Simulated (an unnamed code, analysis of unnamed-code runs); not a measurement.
# V_S (site 2) in Li9S3N (Pm-3m): configuration coordinates and capture (+1/0), part 2 of 2

How strongly does a change of charge at V_S (site 2) couple to the lattice of Li9S3N (Pm-3m)? We take a cell of 78 host atoms with 1 S taken out, with the states relaxed beforehand.

unnamed code; plane-wave PAW DFT, PBEsol; two charge states of a defect supercell on the line between their minima, with what follows for optical transitions and capture.

So far. Step 3 (The two energy curves): On a common scale the upper curve is charge +1 with an electron at the conduction bottom, so its minimum is set 1.07 eV (gap less level) over that of charge 0. Step 4 (Configuration-coordinate diagram): ΔQ = 1.126 amu½ Å, ΔR = 0.385 Å, so the mode's mass is 8.6 amu.

## Step 5: Vertical changes of charge, corrected

Level of this step: place-levels on PBEsol runs: charge-transition levels and formation energies with image-charge correction and potential alignment at the atomic sites (unnamed code).

In an optical transition the ions can't follow, so only the electrons screen the change of charge; place-levels corrects the end points with that in mind.

Input file cc1.vertical.yaml:

```yaml
host:
  run: host.relax.run
  levels_from: { run: edges.relax.run }
states: [qp1_M1.relax_smeared.run, q0.relax_smeared.run]
vertical:
  - { from: cc1.qp1_M1.l1.run, to: cc1.q0.l1.run, alignment: { sites: { defect_position: [0.666667, 0.833333, 0.5] } } }
  - { from: cc1.q0.l0.run, to: cc1.qp1_M1.l0.run, alignment: { sites: { defect_position: [0.666667, 0.833333, 0.5] } } }
epsilon: 4.54
static_epsilon: 11.18
geometry_from:
  cc1.qp1_M1.l1.run: qp1_M1.relax_smeared.run
  cc1.q0.l0.run: q0.relax_smeared.run
```

The run is started by

```console
dft place-levels cc1.vertical.yaml -- --threads 4 --pin off --max-ram 7536MiB
```

Numbers of over 12 decimals in the logs are rounded to 6 here.

The program printed:

```text
[...]
(+1/0) 1.094 eV above the valence edge, 1.260 eV under the conduction edge
vertical +1 to 0: -0.806 eV against the conduction edge, +1.548 eV against the valence edge
  from vertical[0].from (cc1.qp1_M1.l1.run) to vertical[0].to (cc1.q0.l1.run): correction +0.303 eV (with +0.000 eV of the moments' energy among images, +0.000 omitted), at epsilon 4.54, the first's at 11.18; [...]
  one-particle level at charge +1: +1.249 eV over the valence edge, correction -0.102 eV
  of that level: its mesh has one k-point along a cell vector, or a list of points, so that it can be tenths of an eV off: output.eigenstates.nscf_kmesh removes part of the error, and two divisions an axis in kpoints.mp_grid remove most of it
  one-particle level at charge 0: +1.932 eV over the valence edge, correction +0.707 eV
[...]
vertical 0 to +1: +1.763 eV against the conduction edge, -0.591 eV against the valence edge
[...]
charge 0: +0.000 eV for its dipole among its images, +0.000 omitted
  of states[0] (qp1_M1.relax_smeared.run): how wide its charge is, is not read beside other atoms or cores, and a band state would take no correction. [...]
  of states[1] (q0.relax_smeared.run): its only k-point is the zone centre, where a defect's energies can be off by tenths of an eV or more: see "From the zone centre to a mesh" in the quickstart
  of vertical[0].from (cc1.qp1_M1.l1.run): its charge, or the change of it in a vertical transition, spreads by about 1.4 Å along one vector, where the cell does not tell a trapped carrier from a band state, which would take no correction: the vertical level [...]
  of vertical[0].to (cc1.q0.l1.run): its only k-point is the zone centre, where a defect's energies can be off by tenths of an eV or more: see "From the zone centre to a mesh" in the quickstart; [...]
  of vertical[1].from (cc1.q0.l0.run): its only k-point is the zone centre, where a defect's energies can be off by tenths of an eV or more: see "From the zone centre to a mesh" in the quickstart
  of vertical[1].to (cc1.qp1_M1.l0.run): its only k-point is the zone centre, where a defect's energies can be off by tenths of an eV or more: see "From the zone centre to a mesh" in the quickstart; [...]
```

The job ended after 0.26 s (4 threads of Intel Xeon Platinum 8488C (Sapphire Rapids), shared host).

These are zone-centre runs, so they carry the sampling error that the finer mesh removed from the level.

Vertical changes of charge, corrected (eV). The first two columns give the cost with the electron taken from or given to that edge; the vertical level is the first column, with its sign turned where an electron leaves. One-particle levels count from the valence top, with their correction in brackets; a star marks one that the program finds not clear of the host's bands.

```
charges  cost, electron at the valence top  cost, electron at the conduction bottom  correction  one-particle level, first charge  second charge
+1 to 0                               1.55                                    -0.81        0.30                      1.25 (-0.10)   1.93 (+0.71)
0 to +1                              -0.59                                     1.76        0.18                      1.08 (+0.24)   0.24 (-0.60)
```

## Step 6: Orbitals for the electron–phonon coupling

The coupling needs overlaps of orbitals at neighbouring structures, which the program takes from norm-conserving runs with a tight threshold. They are made at the minimum of charge 0, the less charged state, and at four steps along the line, two short and two twice as long. The cutoff is set under the files' recommended 1143 eV to save time; its effect on the coupling is not tested here.

The input cc1.nc0/input.yaml has the atoms of cc1.q0.l0/input.yaml; these sections differ:

```yaml
crystal:
  symmetry: { detect: false }
basis:
  xc_grid: 2
  ecutwfc: 820
hamiltonian:
  xc: pbesol
  pseudopotentials: { kind: nc }
scf:
  occupations: { method: fermi_dirac, width: 0.01 }
  max_iter: 120
  lower_state_search: "off"
  n_extra_bands: 64
  convergence: { dr2_threshold: "1.0e-12 eV" }
output:
  orbitals: { bands: [v30, c30], seedname: "../cc1.nc0" }
  eigenstates: { localisation: true }
checkpoint:
  write: "../cc1.nc0.run"
  compress: false
  write_wavefunctions: true
  write_every: 100000
```

Left out against it: crystal.host.

The run is started by

```console
dft run input.yaml --threads 4 --pin off --max-ram 7536MiB --backend cpu --events-out ev --progress --plain --runs-dir out
```

The program printed:

```text
[...]
Warning: basis.ecutwfc = 820 eV is below the records' recommended 1142.878222 eV, and the density's cutoff is lower with it unless basis.ecutrho_ratio is high enough to keep the records' density cutoff: compare with a run at a higher cutoff
[...]
Crystal: 77 atoms, lattice volume = 973.802 Å³
Basis set: ecut = 820 eV, 51931 PW (Γ), exchange–correlation on 240×150×216 points (8 copies of the dense FFT grid, shifted against one another)
Bands: 211, of which v1, the nominal top of the filled ones, is band 147 counted from 1 (146 counted from 0)
Symmetry: 1 space group operations
k-points: 1
[...]
SCF iter   1: F=—  HF=-17383.519632 eV  |F-HF|=—  |Δ(HF+E_count)|=         —  Δρ=4.64e-2  dr2=4.04e1  ethr=3.10e-3  ⟨swp⟩=7.0  Hψ=1032  notcnv=0  defer=44
[...]
SCF iter  16: F=-17371.613186 eV  HF=-17371.613186 eV  |F-HF|=0.00e0  |Δ(HF+E_count)|=  1.09e-11  Δρ=5.77e-9  dr2=3.19e-13  ethr=1.00e-12  ⟨swp⟩=18.0  Hψ=1658  notcnv=0
Converged-ψ floor refinement (derivative, response, wavefunction or occupation consumer): ⟨swp⟩=8.0  Hψ=787  notcnv=0
SCF 1 converged in 16 iterations: F = -17371.613186 eV  dr2 = 3.19e-13
SCF converged after 16 iterations
Free energy (F): -17371.613186 eV
[...]
Internal energy: -17371.613186 eV  (E = F + TS)
E sigma→0 (E₀):  -17371.613186 eV
Fermi energy:    5.159205 eV
[...]
--- Band table (eV) ---
[...]
```

Elapsed: 13 s, on 4 threads; peak memory 1.9 GiB.

Levels next to the filling edge (bands from 0):

```
spin  band  energy (eV)  occupation  spread over (atoms)
both   141        3.262        2.00                  9.9
both   142        3.268        2.00                 13.3
both   143        3.384        2.00                 16.1
both   144        3.403        2.00                 17.2
both   145        3.416        2.00                 15.6
both   146        4.462        2.00                 17.8
both   147        5.857        0.00                 64.6
both   148        5.983        0.00                 67.3
both   149        6.464        0.00                 50.4
both   150        6.761        0.00                 19.0
both   151        7.139        0.00                 24.6
```

The displaced runs:

```
Q (amu½ Å)    outcome  energy less the first (meV)  time
   -0.1836  converged                         6.01  12 s
   -0.0918  converged                         1.45  12 s
    0.0918  converged                         1.61  11 s
    0.1836  converged                         6.22  11 s
```

## Step 7: The coupling

The slope of the matrix element between the defect level and the band-edge states, along the line, is the coupling that drives capture.

Input file cc1.yaml:

```yaml
reference: cc1.nc0.orbitals
displaced: [cc1.nc1.orbitals, cc1.nc2.orbitals, cc1.nc3.orbitals, cc1.nc4.orbitals]
states: [v8, c8]
```

The run is started by

```console
dft overlap-orbitals cc1.yaml
```

The program printed:

```text
5 exports of 60 bands, 1 k-points, 1 spin channels
  cc1.nc1.orbitals: displacement 0.0628 Å, of one atom 0.0200 Å at most, of the centre of mass 0.0000 Å (removed); Q -0.18359 amu^1/2 Å
[...]
electron–phonon couplings W at the reference, in eV/(amu^1/2 Å), by a polynomial of degree 3 in Q (geometries fitted: 4); the fit error is an estimate, the difference from a quadratic fit; collinearity error 3.9e-8
k-point 0 (0.0000, 0.0000, 0.0000)
  state  energy (eV)  occupation  completeness       dE/dQ
  v8          3.2369      2.0000      0.999970    -0.04598
  v7          3.2537      2.0000      0.999992    -0.04435
  v6          3.2618      2.0000      0.999982    -0.05203
  v5          3.2684      2.0000      0.999979    -0.04337
  v4          3.3844      2.0000      0.999972    -0.03881
  v3          3.4032      2.0000      0.999971    -0.02596
  v2          3.4162      2.0000      0.999978    -0.04339
  v1          4.4616      2.0000      0.999841     0.39445
  c1          5.8568      0.0000      0.999956    -0.00680
  c2          5.9834      0.0000      0.999968     0.00223
  c3          6.4636      0.0000      0.999928    -0.01062
  c4          6.7607      0.0000      0.999770     0.24422
  c5          7.1389      0.0000      0.999748     0.17155
  c6          7.2145      0.0000      0.999956    -0.04901
  c7          7.2499      0.0000      0.999714     0.22571
  c8          7.4268      0.0000      0.999979    -0.04910
  pair         difference (eV)         |W| |W corrected|   fit error   |W| (eV per Å of the norm)  derivative coupling of corrected W (1/(amu^1/2 Å))
  v1 c2                 1.5218    0.138555      0.138495    0.000052                     0.405355             0.091004
[...]
v6 v5                 0.0066    0.029084      0.029084    0.000011                     0.085088             4.427528
[...]
c2 c6                 1.2310    0.012873      0.013013    0.000004                     0.037661             0.010570
[...]
largest fit error between levels: 0.000052 eV/(amu^1/2 Å)
written to cc1.orbital_overlaps
```

Elapsed: 0.23 s, on 4 threads.

W = d⟨defect|H|band⟩/dQ in eV amu⁻½ Å⁻¹, root mean square over the states named: the first spread-out states under and over the defect level, with partners within 0.06 eV, five at most; they need not be the host's band edges:

```
 carrier  spin  defect level  edge states     |W|  |W| with the projectors' correction  fit error  slope of the defect level (same unit)
    hole  both            v1     v2 v3 v4  1.5e-4                               1.5e-4     7.8e-8                                  0.394
electron  both            v1           c1  2.2e-4                               2.3e-4     1.7e-7                                  0.394
```

The largest couplings of the defect level to single states of the window: c2 (+1.52 eV) 0.14, c6 (+2.75 eV) 0.055, c3 (+2.00 eV) 0.038, c4 (+2.30 eV) 9.1e-4, v5 (-1.19 eV) 3.5e-4.

## Step 8: Masses of the carriers

A charged centre draws or repels the carrier, by a factor that depends on its mass.

Input file masses/input.yaml:

```yaml
crystal:
  lattice:
    - [5.4547280184, 0.0, 0.0]
    - [0.0, 5.4547280184, 0.0]
    - [0.0, 0.0, 5.4547280184]
  atoms:
    - { symbol: Li, position: [0.7830372633, 0.2169627367, 0.7830372633] }
    - { symbol: Li, position: [0.2169627367, 0.2169627367, 0.2169627367] }
    - { symbol: Li, position: [0.7830372633, 0.7830372633, 0.7830372633] }
    - { symbol: Li, position: [0.2169627367, 0.7830372633, 0.2169627367] }
    - { symbol: Li, position: [0.7830372633, 0.2169627367, 0.2169627367] }
    - { symbol: Li, position: [0.7830372633, 0.7830372633, 0.2169627367] }
    - { symbol: Li, position: [0.5, 0.5, 0.5] }
    - { symbol: Li, position: [0.2169627367, 0.7830372633, 0.7830372633] }
    - { symbol: Li, position: [0.2169627367, 0.2169627367, 0.7830372633] }
    - { symbol: S, position: [0.5, 0.5, 0.0] }
    - { symbol: S, position: [0.0, 0.5, 0.5] }
    - { symbol: S, position: [0.5, 0.0, 0.5] }
    - { symbol: "N", position: [0.0, 0.0, 0.0] }
basis:
  ecutwfc: 520
  xc_grid: 2
hamiltonian:
  xc: pbesol
kpoints:
  mp_grid: { grid: [5, 5, 5] }
scf:
  occupations: { method: fixed }
  n_extra_bands: 6
  self_checks: high
output:
  eigenstates:
    kpoints:
      - [0.0, 0.0, 0.0]
      - [0.02604441, 0.0, 0.0]
      - [-0.02604441, 0.0, 0.0]
      - [0.0, 0.02604441, 0.0]
      - [0.0, -0.02604441, 0.0]
      - [0.0, 0.0, 0.02604441]
      - [0.0, 0.0, -0.02604441]
      - [0.0, 0.0, 0.0]
      - [0.02604441, 0.0, 0.0]
      - [-0.02604441, 0.0, 0.0]
      - [0.0, 0.02604441, 0.0]
      - [0.0, -0.02604441, 0.0]
      - [0.0, 0.0, 0.02604441]
      - [0.0, 0.0, -0.02604441]
checkpoint:
  read: "../edges.run"
```

The run is started by

```console
dft run input.yaml --threads 4 --pin off --max-ram 7536MiB --backend cpu --events-out ev --progress --plain --runs-dir out
```

The program printed:

```text
[...]
Crystal: 13 atoms, lattice volume = 162.300 Å³
Basis set: ecut = 520 eV, 4385 PW (Γ), exchange–correlation on 90×90×90 points (8 copies of the dense FFT grid, shifted against one another)
Bands: 31, of which v1, the nominal top of the filled ones, is band 25 counted from 1 (24 counted from 0)
Symmetry: 48 space group operations
[...]
k-points: 10 of 125
[...]
SCF iter   1: F=—  HF=-4874.010729 eV  |F-HF|=—  |Δ(HF+E_count)|=         —  Δρ=1.38e-6  dr2=3.08e-9  ethr=2.07e-11  ⟨swp⟩=3.0  Hψ=924  notcnv=0
[...]
SCF iter   2: F=-4874.010729 eV  HF=-4874.010729 eV  |F-HF|=1.71e-10  |Δ(HF+E_count)|=  5.63e-10  Δρ=8.44e-7  dr2=1.30e-9  ethr=6.16e-12  ⟨swp⟩=2.0  Hψ=600  notcnv=0
SCF 1 converged in 2 iterations: F = -4874.010729 eV  dr2 = 1.30e-9
[...]
NSCF: frozen V_eff on 14 k-points
SCF converged after 2 iterations
Free energy (F): -4874.010729 eV
[...]
Internal energy: -4874.010729 eV  (E = F + TS)
E sigma→0 (E₀):  -4874.010729 eV
Fermi energy:    3.685093 eV
[...]
--- Band table (eV; the first three rows and the last of 10) ---
[...]
[... further k-points left out ...]
```

The job ended after 1.3 s (4 threads; peak memory 0.61 GiB; 4.4 s of CPU time).

Second differences of the edge levels at 0.03 Å⁻¹, averaged as inverse masses over directions and degenerate bands, give 0.37 mₑ for electrons and 0.95 mₑ for holes (no spin–orbit coupling). They enter the Sommerfeld factor and the thermal velocity alone.

## Step 9: Capture of an electron, charge +1 to 0

The curves, the energy released (gap less level) and the coupling give the rate of capture by emission of many phonons. The lines are broadened by 0.8 of the final state's quantum from a parabola through all points (the command fits its own curves, starred points included); the degeneracy counts equivalent final structures from the two point groups; the ions beyond the cell enter as one more mode, at the host's longitudinal optical energy from its linear-response run.

Input file cc1.electron.yaml:

```yaml
curves:
  runs:
    initial: [cc1.qp1_M1.lm0.4.run, cc1.qp1_M1.l0.run, cc1.qp1_M1.l0.5.run, cc1.qp1_M1.l1.run, cc1.qp1_M1.l1.4.run]
    final: [cc1.q0.lm0.4.run, cc1.q0.l0.run, cc1.q0.l0.5.run, cc1.q0.l1.run, cc1.q0.l1.4.run]
    polar_host:
      electronic_epsilon: 4.54
      static_epsilon: 11.18
      phonon_energy: "54.8 meV"
energy_released: "1.066 eV"
coupling: 0.000226
coupling_at: final
degeneracy: 1
carrier:
  effective_mass: 0.367
  charge_ratio: -1
  epsilon: 11.18
temperatures: [77, 100, 150, 200, 300, 600]
broadening: "29.7 meV"
```

The run is started by

```console
dft capture-carriers cc1.electron.yaml
```

The program printed:

```text
initial          Q = 1.1267 u^1/2 Å, phonon energy 0.04153 eV, fitted to 0.00120 eV r.m.s.
final            Q = -0.0037 u^1/2 Å, phonon energy 0.03684 eV, fitted to 0.00247 eV r.m.s.
crossing         none
off the line     0.0000 u^1/2 Å at the most
beyond the cell  phonon energy 0.05480 eV, Huang–Rhys factor 4.6754, in the rates and not in the crossing
volume           973.80 Å^3
   T (K)   rate (1/s)   Sommerfeld   C (cm^3/s)     σ (cm^2)
    77.0     4.6723e6     1.7397e1   7.9153e-14   8.1040e-21
   100.0     4.7735e6     1.5266e1   7.0965e-14   6.3756e-21
   150.0     5.4594e6     1.2468e1   6.6284e-14   4.8623e-21
   200.0     6.9512e6     1.0802e1   7.3119e-14   4.6451e-21
   300.0     1.2899e7     8.8312e0   1.1093e-13   5.7537e-21
   600.0     6.1446e7     6.2862e0   3.7614e-13   1.3796e-20
note: cc1.qp1_M1.l1.run: stability_check_not_made
```

It took 0.28 s on 4 threads.

## Step 10: Capture of a hole, charge 0 to +1

The curves, the energy released (the level) and the coupling give the rate of capture by emission of many phonons. The lines are broadened by 0.8 of the final state's quantum from a parabola through all points (the command fits its own curves, starred points included); the degeneracy counts equivalent final structures from the two point groups; the ions beyond the cell enter as one more mode, at the host's longitudinal optical energy from its linear-response run.

Input file cc1.hole.yaml:

```yaml
curves:
  runs:
    initial: [cc1.q0.lm0.4.run, cc1.q0.l0.run, cc1.q0.l0.5.run, cc1.q0.l1.run, cc1.q0.l1.4.run]
    final: [cc1.qp1_M1.lm0.4.run, cc1.qp1_M1.l0.run, cc1.qp1_M1.l0.5.run, cc1.qp1_M1.l1.run, cc1.qp1_M1.l1.4.run]
    polar_host:
      electronic_epsilon: 4.54
      static_epsilon: 11.18
      phonon_energy: "54.8 meV"
energy_released: "1.288 eV"
coupling: 0.000145
coupling_at: initial
degeneracy: 1
carrier:
  effective_mass: 0.947
  charge_ratio: 0
  epsilon: 11.18
temperatures: [77, 200, 300, 400, 500, 600]
broadening: "33.2 meV"
```

The run is started by

```console
dft capture-carriers cc1.hole.yaml
```

The program printed:

```text
initial          Q = 1.1301 u^1/2 Å, phonon energy 0.03684 eV, fitted to 0.00247 eV r.m.s.
[...]
crossing         Q = 2.9976 u^1/2 Å, 0.5663 eV over the initial minimum, past the computed points
off the line     0.0000 u^1/2 Å at the most
[...]
volume           973.80 Å^3
   T (K)   rate (1/s)   Sommerfeld   C (cm^3/s)     σ (cm^2)
    77.0     9.3328e4     1.0000e0   9.0883e-17   1.4947e-23
   200.0     2.1912e5     1.0000e0   2.1338e-16   2.1775e-23
   300.0     6.0728e5     1.0000e0   5.9137e-16   4.9274e-23
   400.0     1.4666e6     1.0000e0   1.4282e-15   1.0305e-22
   500.0     2.9398e6     1.0000e0   2.8628e-15   1.8476e-22
   600.0     5.0415e6     1.0000e0   4.9094e-15   2.8925e-22
note: cc1.qp1_M1.l1.run: stability_check_not_made
```

Elapsed: 0.29 s, on 4 threads.

## Step 11: Results

```
level (plus 1/0) above the valence top      : 1.29 eV
ΔQ                                          : 1.13 amu½ Å
relaxation energy of charge plus 1          : 0.26 eV
relaxation energy of charge 0               : 0.21 eV
effective phonon of charge 0                : 37 meV
Huang–Rhys factor of charge 0               : 5.8
vertical level, plus 1 to 0                 : 1.55 eV above the valence top
vertical level, 0 to plus 1                 : 0.59 eV above the valence top
coupling to the filled band states v2 v3 v4 : 1.5e-4 eV amu⁻½ Å⁻¹
coupling to the empty band states c1        : 2.3e-4 eV amu⁻½ Å⁻¹
```

In words: A change of charge +1/0 moves the atoms by ΔQ = 1.13 amu½ Å and the cell's lattice takes up 0.26 eV (charge +1) and 0.21 eV (charge 0). From the lower to the upper state's minimum the largest moves are 0.10 to 0.12 Å, by 8 Li atoms, 2.5 Å from the defect's centre. From the cell's curves alone, an electron falling from the conduction bottom emits at 0.85 eV, and lifting it back takes 1.33 eV. For +1 to 0, the corrected one-particle levels (1.25 and 1.93 eV) miss the vertical level from total energies (1.55 eV) by up to 0.38 eV; PBEsol's curvature in the occupation and the error of the finite-size corrections both go into that miss. For 0 to +1, the corrected one-particle levels (1.08 and 0.24 eV) miss the vertical level from total energies (0.59 eV) by up to 0.49 eV; PBEsol's curvature in the occupation and the error of the finite-size corrections both go into that miss. At the zone centre alone the level lies at 1.09 eV, against 1.29 eV on the finer mesh; the vertical levels belong to the first, so they are off by about as much. Along this line the defect level barely couples to the empty band states taken, so the printed electron coefficient (1.1e-13 cm³/s at 300 K) isn't taken as a result: other states of the band, or modes off this line, can couple more. Along this line the defect level barely couples to the filled band states taken, so the printed hole coefficient (5.9e-16 cm³/s at 300 K) isn't taken as a result: other states of the band, or modes off this line, can couple more. One coordinate stands for all modes. Where the curves cross high up or not at all, a rate falls steeply with the energy released, so the functional's gap error can move it by orders of magnitude. Ions beyond the cell can't answer the change of charge, so relaxation energies and S on the line, which come from uncorrected cell energies, are too small in ionic hosts, in small cells by a factor that can pass two. The runs told in this session's steps took 2.4 min of wall time together, on 4 threads. Limits: sampling at the zone centre alone can move energies of charged and open-shell states by tenths of an eV or more in cells of this size; the images are only 7.7 Å apart; PBEsol makes the gap too small and tends to spread out bound carriers.

[Logs are printed without paths, hosts, clocks, repeated set-up lines and the standing remarks that a program may print on its own settings, such as how far it seeks lower states.]

[Hosts, paths, dates, database ids (printed as entryN), source tags and the programs' standing remarks are cut or masked in the printed files.]

[For some hosts the program warned that the k-mesh of the response run may be too coarse for force constants and the static dielectric constant; such warnings are not shown here.]
